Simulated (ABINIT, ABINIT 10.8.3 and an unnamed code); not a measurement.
# Do two plane-wave codes agree on TlBr (Fm-3m)?

Aim: repeat a many-body step on TlBr (Fm-3m) in a second program.

Method: LDA and many-body steps on it, plane waves, in ABINIT 10.8.3 and the unnamed code.

## 1. Set-up

Symmetry: Fm-3m, No. 225, cubic system. Conventional cell: a = 6.684 Å, b = 6.684 Å, c = 6.684 Å, α = 90.00°, β = 90.00°, γ = 90.00°. Nearest to Tl lie 6 Br at 3.34 Å. Nearest to Br lie 6 Tl at 3.34 Å. Farther neighbours and most contacts between anions are not listed.

The cell and positions are those that the Materials Project relaxed with its own functionals (PBE, PBE+U or r2SCAN), kept fixed. This is not the form that TlBr usually takes at ambient conditions. Spin-orbit coupling is left out unless a step names it.

## 2. Empty states on the mesh, 4×4×4 mesh, 240 bands

This step: ABINIT 10.8.3; DFT, LDA, plane waves, norm-conserving pseudopotentials.

The sums over transitions need many empty states on a uniform mesh; this step solves for them.

File run.abi:

```
acell 3*1.0 Angstrom
rprim 
  0.000000000000 3.342041763500 3.342041763500
  3.342041763500 -0.000000000000 3.342041763500
  3.342041763500 3.342041763500 0.000000000000
ntypat 2
znucl 81 35
natom 2
typat 1 2
xred 
  0.000000000000 0.000000000000 0.000000000000
  0.500000000000 0.500000000000 0.500000000000
pp_dirpath "pseudos"
pseudos "Tl.upf, Br.upf"
ecut 27
ngkpt 4 4 4
nshiftk 1
shiftk 0 0 0
kptopt 1
chksymbreak 0
irdden 1
istwfk *1
nband 240
prtvol 0
optdriver 6
gwr_task "HDIAGO"
paral_kgb 0
occopt 1
indata_prefix "in"
outdata_prefix "out"
tmpdata_prefix "tmp"
```

Command:

```sh
OMP_NUM_THREADS=1 mpirun -n 4 abinit run.abi > log
```

What it wrote:

```text
.Version 10.8.3 of ABINIT. v10.8.2 released Aug 2026.

 Symmetries : space group Fm -3 m (#225); Bravais cF (face-center cubic)
[... echo of the input left out ...]
== DATASET  1 ==================================================================
-   mpi_nproc: 4, omp_nthreads: 1 (-1 if OMP is not activated)

--- !DatasetInfo
iteration_state: {dtset: 1, }
dimensions: {natom: 2, nkpt: 8, mband: 240, nsppol: 1, nspinor: 1, nspden: 1, mpw: 3389, }
cutoff_energies: {ecut:  27.0, pawecutdg:  -1.0, }
[...]
Direct band gap semiconductor
 Fundamental gap:     1.960 (eV)
   VBM:     0.887 (eV) at k: [ 5.0000E-01,  0.0000E+00,  0.0000E+00]
   CBM:     2.847 (eV) at k: [ 5.0000E-01,  0.0000E+00,  0.0000E+00]
 Direct gap:         1.960 (eV) at k: [ 5.0000E-01,  0.0000E+00,  0.0000E+00]

== END DATASET(S) ==============================================================
================================================================================

 -outvars: echo values of variables after computation  --------
           etotal      0.0000000000E+00
            nband         240
             nkpt           8
          spgroup         225
 [... the other variables as echoed above ...]

 Calculation completed.
```

It took 95 s on 4 MPI ranks of Arm Neoverse N1, shared host; peak memory 2.7 GiB.

Numbers from this step:

```
gap                                                           : 1.960 eV
k of the valence top                                          : 0.5, 0, 0
k of the conduction bottom                                    : 0.5, 0, 0
least direct gap                                              : 1.960 eV
k points computed                                             : 8
lowest point of the top converged band, above the valence top : 113.2407 eV
```

On this mesh the gap is 1.960 eV.

The density comes from a self-consistent run that is not shown.

## 3. Screening, 4×4×4 mesh, 100 bands, screening to 141.5 eV

The RPA dielectric matrix is built and inverted for each q.

This step: RPA screening on LDA, plane waves, norm-conserving pseudopotentials.

Edit run.abi of step 2 so:

```diff
@@ -20,10 +20,11 @@
 chksymbreak 0
-irdden 1
 istwfk *1
-nband 240
-prtvol 0
-optdriver 6
-gwr_task "HDIAGO"
-paral_kgb 0
 occopt 1
+irdwfk 1
+optdriver 3
+nband 100
+ecuteps 5.2
+inclvkb 2
+awtr 1
+symchi 1
 indata_prefix "in"
```

What it wrote:

```text
.Version 10.8.3 of ABINIT. v10.8.2 released Aug 2026.

 Symmetries : space group Fm -3 m (#225); Bravais cF (face-center cubic)
[... echo of the input left out ...]
== DATASET  1 ==================================================================
-   mpi_nproc: 4, omp_nthreads: 1 (-1 if OMP is not activated)

--- !DatasetInfo
iteration_state: {dtset: 1, }
dimensions: {natom: 2, nkpt: 8, mband: 100, nsppol: 1, nspinor: 1, nspden: 1, mpw: 3389, }
cutoff_energies: {ecut:  27.0, pawecutdg:  -1.0, }
electrons: {nelect:   2.00000000E+01, charge:   0.00000000E+00, occopt:   1.00000000E+00, tsmear:   1.00000000E-02, }

 SCREENING: Calculation of the susceptibility and dielectric matrices

 Based on a program developped by R.W. Godby, V. Olevano, G. Onida, and L. Reining.
 Incorporated in ABINIT by V. Olevano, G.-M. Rignanese, and M. Torrent.
.Using double precision arithmetic ; gwpc =  8

[... cell and pseudopotentials left out ...]
--------------------------------------------------------------------------------

 ==== K-mesh for the wavefunctions ====
 Number of points in the irreducible wedge :     8
[... list of points left out ...]
 Together with 48 symmetry operations and time-reversal symmetry
 yields    64 points in the full Brillouin Zone.

 ==== Q-mesh for the screening function ====
 Number of points in the irreducible wedge :     8
[... list of points left out ...]
 Together with 48 symmetry operations and time-reversal symmetry
 yields    64 points in the full Brillouin Zone.

 setmesh: FFT mesh size selected  =    30x   30x   30
          total number of points  =        27000

 vcoul_init : cutoff-mode = AUXILIARY_FUNCTION
 q-points for optical limit:   1
     1)      0.000010    0.000020    0.000030

- screening: taking advantage of time-reversal symmetry
- Maximum band index for partially occupied states nbvw = 10
- Remaining bands to be divided among processors   nbcw = 90
- Number of bands treated by each node ~22

 Number of electrons calculated from density =   20.0000; Expected =   20.0000
 average of density, n =  0.039698
 r_s =    1.8185
 omega_plasma =   19.2194 [eV]

 calculating chi0 at frequencies [eV] :
  1    0.000000E+00    0.000000E+00
  2    0.000000E+00    1.921939E+01

--------------------------------------------------------------------------------
  q-point number  1        q = ( 0.000000, 0.000000, 0.000000) [r.l.u.]
--------------------------------------------------------------------------------
[... chi0 elements left out ...]
 For q-point:  0.000010 0.000020 0.000030
  dielectric constant =   5.1709
  dielectric constant without local fields =   6.2737

  Average fulfillment of the sum rule on Im[epsilon] for q-point    1 :     87.34  [%]
[... wings left out ...]
  q-point number  2        q = ( 0.250000, 0.000000, 0.000000) [r.l.u.]
--------------------------------------------------------------------------------
[... chi0 elements left out ...]
  Average fulfillment of the sum rule on Im[epsilon] for q-point    2 :    114.53  [%]

 [... 6 further q-points ...]
```

Elapsed: 52 s, on 4 MPI ranks; peak memory 0.86 GiB; 3.5 min of CPU time.

Numbers from this step:

```
ε∞ with local fields, on this mesh, along the program's q direction : 5.171
the same without local fields                                       : 6.274
plasma frequency                                                    : 19.22 eV
plane waves in the screening matrix                                 : 283
```

Local fields lower ε∞ by 18 %.

## 4. ABINIT, norm-conserving, Godby-Needs plasmon pole

The self-energy is evaluated for the states that the input lists, and the levels follow from it, in one-shot runs by the linearised quasiparticle equation.

This step: G0W0 on LDA, plane waves, norm-conserving pseudopotentials.

Edit run.abi of step 3 so:

```diff
@@ -23,8 +23,17 @@
 irdwfk 1
-optdriver 3
+optdriver 4
 nband 100
+gwcalctyp 0
+ecutsigx 27
+symsigma 1
+nkptgw 2
+kptgw 
+  0.5000000000 0.0000000000 0.0000000000
+  0.0000000000 0.0000000000 0.0000000000
+bdgw 
+  8 13
+  8 13
 ecuteps 5.2
-inclvkb 2
-awtr 1
-symchi 1
+irdscr 1
+ppmodel 1
 indata_prefix "in"
```

What it wrote:

```text
.Version 10.8.3 of ABINIT. v10.8.2 released Aug 2026.

 Symmetries : space group Fm -3 m (#225); Bravais cF (face-center cubic)
[... echo of the input left out ...]
== DATASET  1 ==================================================================
-   mpi_nproc: 4, omp_nthreads: 1 (-1 if OMP is not activated)

--- !DatasetInfo
iteration_state: {dtset: 1, }
dimensions: {natom: 2, nkpt: 8, mband: 100, nsppol: 1, nspinor: 1, nspden: 1, mpw: 3389, }
cutoff_energies: {ecut:  27.0, pawecutdg:  -1.0, }
electrons: {nelect:   2.00000000E+01, charge:   0.00000000E+00, occopt:   1.00000000E+00, tsmear:   1.00000000E-02, }

 SIGMA: Calculation of the GW corrections

 Based on a program developped by R.W. Godby, V. Olevano, G. Onida, and L. Reining.
 Incorporated in ABINIT by V. Olevano, G.-M. Rignanese, and M. Torrent.
.Using double precision arithmetic ; gwpc =  8

[... cell and pseudopotentials left out ...]
--------------------------------------------------------------------------------

 ==== K-mesh for the wavefunctions ====
 Number of points in the irreducible wedge :     8
[... list of points left out ...]
 Together with 48 symmetry operations and time-reversal symmetry
 yields    64 points in the full Brillouin Zone.

 ==== Q-mesh for screening function ====
 Number of points in the irreducible wedge :     8
[... list of points left out ...]
 Together with 48 symmetry operations and time-reversal symmetry
 yields    64 points in the full Brillouin Zone.

 vcoul_init : cutoff-mode = AUXILIARY_FUNCTION
 q-points for optical limit:   1
     1)      0.000010    0.000020    0.000030
 setmesh: FFT mesh size selected  =    45x   45x   45
          total number of points  =        91125

 Number of electrons calculated from density =   20.0000; Expected =   20.0000
 average of density, n =  0.039698
 r_s =    1.8185
 omega_plasma =   19.2194 [eV]

 === KS Band Gaps ===
  >>>> For spin  1
   Minimum direct gap =   1.9599 [eV], located at k-point      :   0.5000  0.0000  0.0000
   Fundamental gap    =   1.9599 [eV], Top of valence bands at :   0.5000  0.0000  0.0000
                                       Bottom of conduction at :   0.5000  0.0000  0.0000
 SIGMA fundamental parameters:
 PLASMON POLE MODEL  1
 number of plane-waves for SigmaX                 3383
 number of plane-waves for SigmaC and W            283
 number of plane-waves for wavefunctions          3383
 number of bands                                   100
 number of independent spin polarizations            1
 number of spinorial components                      1
 number of k-points in IBZ                           8
 number of q-points in IBZ                           8
 number of symmetry operations                      48
 number of k-points in BZ                           64
 number of q-points in BZ                           64
 number of frequencies for dSigma/dE                 9
 frequency step for dSigma/dE [eV]                0.25
 number of omega for Sigma on real axis              0
 max omega for Sigma on real axis  [eV]           0.00
 zcut for avoiding poles [eV]                     0.10

 EPSILON^-1 parameters (SCR file):
 dimension of the eps^-1 matrix on file            283
 dimension of the eps^-1 matrix used               283
 number of plane-waves for wavefunctions          3383
 number of bands                                   100
 number of q-points in IBZ                           8
 number of frequencies                               2
 number of real frequencies                          1
 number of imag frequencies                          1

 matrix elements of self-energy operator (all in [eV])

 Perturbative Calculation

--- !SelfEnergy_ee
iteration_state: {dtset: 1, }
kpoint     : [   0.500,    0.000,    0.000, ]
spin       : 1
KS_gap     :    1.960
QP_gap     :    3.291
Delta_QP_KS:    1.331
data: !SigmaeeData |
     Band     E0 <VxcDFT>   SigX SigC(E0)      Z dSigC/dE  Sig(E)    E-E0       E
        8  -0.517 -12.650 -16.233   2.548   0.777  -0.288 -13.454  -0.804  -1.321
        9  -0.517 -12.650 -16.233   2.548   0.777  -0.288 -13.454  -0.804  -1.321
       10   0.887 -13.283 -15.695   1.365   0.792  -0.262 -14.113  -0.829   0.057
       11   2.847  -8.207  -4.925  -2.673   0.824  -0.214  -7.705   0.502   3.348
       12   4.904  -9.237  -5.683  -2.786   0.817  -0.224  -8.610   0.628   5.531
       13   4.904  -9.237  -5.683  -2.786   0.817  -0.224  -8.610   0.628   5.531

--- !SelfEnergy_ee
iteration_state: {dtset: 1, }
kpoint     : [   0.000,    0.000,    0.000, ]
spin       : 1
KS_gap     :    7.607
QP_gap     :    9.197
Delta_QP_KS:    1.589
data: !SigmaeeData |
     Band     E0 <VxcDFT>   SigX SigC(E0)      Z dSigC/dE  Sig(E)    E-E0       E
[...]
11   6.931 -10.130  -6.056  -3.198   0.801  -0.248  -9.429   0.702   7.633
       12   6.931 -10.130  -6.056  -3.198   0.801  -0.248  -9.429   0.702   7.633
       13   6.931 -10.130  -6.056  -3.198   0.801  -0.248  -9.429   0.702   7.633

== END DATASET(S) ==============================================================
================================================================================

 -outvars: echo values of variables after computation  --------
           etotal      0.0000000000E+00
            nband         100
             nkpt           8
          spgroup         225
 [... the other variables as echoed above ...]

 Calculation completed.
```

Run time: 26 s. Hardware: 4 MPI ranks; peak memory 0.93 GiB.

Numbers from this step:

```yaml
g0w0_gap_on_the_points_computed: 3.291 eV
starting_gap_on_the_mesh: 1.960 eV
k_of_the_valence_top: 0.5, 0, 0
k_of_the_conduction_bottom: 0.5, 0, 0
z_at_the_valence_top: 0.792
z_at_the_conduction_bottom: 0.824
least_direct_g0w0_gap_on_the_computed_points: 3.291 eV
```

The gap on the mesh goes from 1.96 eV to 3.29 eV, a correction of +1.33 eV.

## 5. Screening, 4×4×4 mesh, 100 bands, screening to 141.5 eV

This step: RPA screening on LDA, plane waves, norm-conserving pseudopotentials.

Edit run.abi of step 4 so:

```diff
@@ -23,17 +23,14 @@
 irdwfk 1
-optdriver 4
+optdriver 3
 nband 100
-gwcalctyp 0
-ecutsigx 27
-symsigma 1
-nkptgw 2
-kptgw 
-  0.5000000000 0.0000000000 0.0000000000
-  0.0000000000 0.0000000000 0.0000000000
-bdgw 
-  8 13
-  8 13
 ecuteps 5.2
-irdscr 1
-ppmodel 1
+inclvkb 2
+awtr 1
+symchi 1
+gwcalctyp 2
+nfreqre 16
+freqremax 40 eV
+nfreqim 8
+spmeth 1
+nomegasf 120
 indata_prefix "in"
```

What it wrote:

```text
.Version 10.8.3 of ABINIT. v10.8.2 released Aug 2026.

 Symmetries : space group Fm -3 m (#225); Bravais cF (face-center cubic)
[... echo of the input left out ...]
== DATASET  1 ==================================================================
-   mpi_nproc: 4, omp_nthreads: 1 (-1 if OMP is not activated)

--- !DatasetInfo
iteration_state: {dtset: 1, }
dimensions: {natom: 2, nkpt: 8, mband: 100, nsppol: 1, nspinor: 1, nspden: 1, mpw: 3389, }
cutoff_energies: {ecut:  27.0, pawecutdg:  -1.0, }
electrons: {nelect:   2.00000000E+01, charge:   0.00000000E+00, occopt:   1.00000000E+00, tsmear:   1.00000000E-02, }

 SCREENING: Calculation of the susceptibility and dielectric matrices

 Based on a program developped by R.W. Godby, V. Olevano, G. Onida, and L. Reining.
 Incorporated in ABINIT by V. Olevano, G.-M. Rignanese, and M. Torrent.
.Using double precision arithmetic ; gwpc =  8

[... cell and pseudopotentials left out ...]
--------------------------------------------------------------------------------

 ==== K-mesh for the wavefunctions ====
 Number of points in the irreducible wedge :     8
[... list of points left out ...]
 Together with 48 symmetry operations and time-reversal symmetry
 yields    64 points in the full Brillouin Zone.

 ==== Q-mesh for the screening function ====
 Number of points in the irreducible wedge :     8
[... list of points left out ...]
 Together with 48 symmetry operations and time-reversal symmetry
 yields    64 points in the full Brillouin Zone.

 setmesh: FFT mesh size selected  =    30x   30x   30
          total number of points  =        27000

 vcoul_init : cutoff-mode = AUXILIARY_FUNCTION
 q-points for optical limit:   1
     1)      0.000010    0.000020    0.000030

- screening: taking advantage of time-reversal symmetry
- Maximum band index for partially occupied states nbvw = 10
- Remaining bands to be divided among processors   nbcw = 90
- Number of bands treated by each node ~22

 Number of electrons calculated from density =   20.0000; Expected =   20.0000
 average of density, n =  0.039698
 r_s =    1.8185
 omega_plasma =   19.2194 [eV]

 calculating chi0 at frequencies [eV] :
  1    0.000000E+00    0.000000E+00
  2    2.666667E+00    0.000000E+00
  3    5.333333E+00    0.000000E+00
[...]
23    0.000000E+00    4.894843E+01
 24    0.000000E+00    6.891992E+01

--------------------------------------------------------------------------------
  q-point number  1        q = ( 0.000000, 0.000000, 0.000000) [r.l.u.]
--------------------------------------------------------------------------------
[... chi0 elements left out ...]
  [... further frequencies ...]

 No. of calculated frequencies >  15, stop printing
 For q-point:  0.000010 0.000020 0.000030
  dielectric constant =   5.2131
  dielectric constant without local fields =   6.3245

  Average fulfillment of the sum rule on Im[epsilon] for q-point    1 :     87.35  [%]
[... wings left out ...]
  q-point number  2        q = ( 0.250000, 0.000000, 0.000000) [r.l.u.]
--------------------------------------------------------------------------------
[... chi0 elements left out ...]
  [... further frequencies ...]

 No. of calculated frequencies >  15, stop printing
  Average fulfillment of the sum rule on Im[epsilon] for q-point    2 :    114.54  [%]

 [... 6 further q-points ...]
```

Elapsed: 1.8 min, on 4 MPI ranks; peak memory 1.2 GiB; 7.1 min of CPU time.

Numbers from this step:

| Item | Value |
| --- | --- |
| ε∞ with local fields, on this mesh, along the program's q direction | 5.213 |
| the same without local fields | 6.324 |
| plasma frequency | 19.22 eV |
| plane waves in the screening matrix | 283 |

(Continued in part 2 of 2.)

[Paths, hosts, dates, memory and timing lines, banners, echoed tables and standing remarks are left out of the program output.]

[Logs are printed without paths, hosts, clocks, repeated set-up lines and the standing remarks that a program may print on its own settings, such as how far it seeks lower states.]

[Runs of the session that timed out or met a known fault of the program may be left out.]

[Hosts, paths, dates, database ids (printed as entryN), source tags and the programs' standing remarks are cut or masked in the printed files.]

[G0W0 gaps are taken among the corrected bands and points alone; a level outside them can change the order at an edge.]

[Where the unnamed code stands beside ABINIT at settings called matched, ABINIT's density can come from a denser mesh and the files from another edition; pairs whose starting gaps differed by over 0.03 eV were left out, so agreement reads better than it is.]
